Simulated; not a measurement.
## BeTe (F-43m): least direct gap against volume

The cell of BeTe (F-43m) is scaled evenly and the response computed anew at each volume, on one mesh.

It takes space group F-43m (No. 216, cubic). The conventional cell has a = 5.540 Å, b = 5.540 Å, c = 5.540 Å, α = 90.00°, β = 90.00°, γ = 90.00°. Te on site c is surrounded by 4 Be at 2.40 Å. Be on site a has 4 Te at 2.40 Å as nearest neighbours.

Method: r2SCAN, independent particles, k-mesh 8×8×8 with interpolation inside its cells, Gaussian parameter 0.1 eV.

Launch of the response step: `dft run input.yaml --threads 4 --pin off --max-ram 8192MiB --backend cpu --events-out ev --progress --plain --runs-dir out`. The series took 52 s in all, on 4 threads of Intel(R) Xeon(R) Processor @ 2.70GHz (shared host).

| V/V₀ | V (Å³, primitive cell) | least direct gap (eV) |
| --- | --- | --- |
| 0.94 | 39.96 | ? |
| 0.96 | 40.81 | 3.9213 |
| 0.98 | 41.66 | 3.9482 |
| 1.00 | 42.51 | 3.9731 |
| 1.02 | 43.36 | 3.9959 |
| 1.04 | 44.21 | 4.0168 |
| 1.06 | 45.06 | 4.0359 |

For small changes the quantity should be close to linear in ln V.

Working, on the rows shown:

| x = ln(V/V₀) | y = least direct gap |
| --- | --- |
| -0.040822 | 3.9213 |
| -0.0202027 | 3.9482 |
| 0 | 3.9731 |
| 0.0198026 | 3.9959 |
| 0.0392207 | 4.0168 |
| 0.0582689 | 4.0359 |

Means: x̄ = 0.0093779, ȳ = 3.9819. Σ(x − x̄)(y − ȳ) = 0.007949, Σ(x − x̄)² = 0.006873. Slope = 0.007949 / 0.006873 = 1.157; intercept = ȳ − slope · x̄ = 3.971. The line misses the rows shown by at most 0.0025 eV.

Task: Fill in the last column of the withheld row.

Result: At x = -0.061875 the line gives y = 3.8995 eV. The run gave 3.8920 eV, so the extrapolation is off by 0.0075 eV, 5 % of the range in the table.

Between the rows on either side of x = 0 the slope is (3.9959 − 3.9482) / (0.019803 − (-0.020203)) = 1.192. That is a volume deformation potential of 1.2 eV: the least direct gap on this mesh narrows by 12 meV for each per cent of compression. The cell comes from an older database entry, whose edges can be off by a per cent or so. r2SCAN gaps are as a rule too small. Spin-orbit coupling is left out.
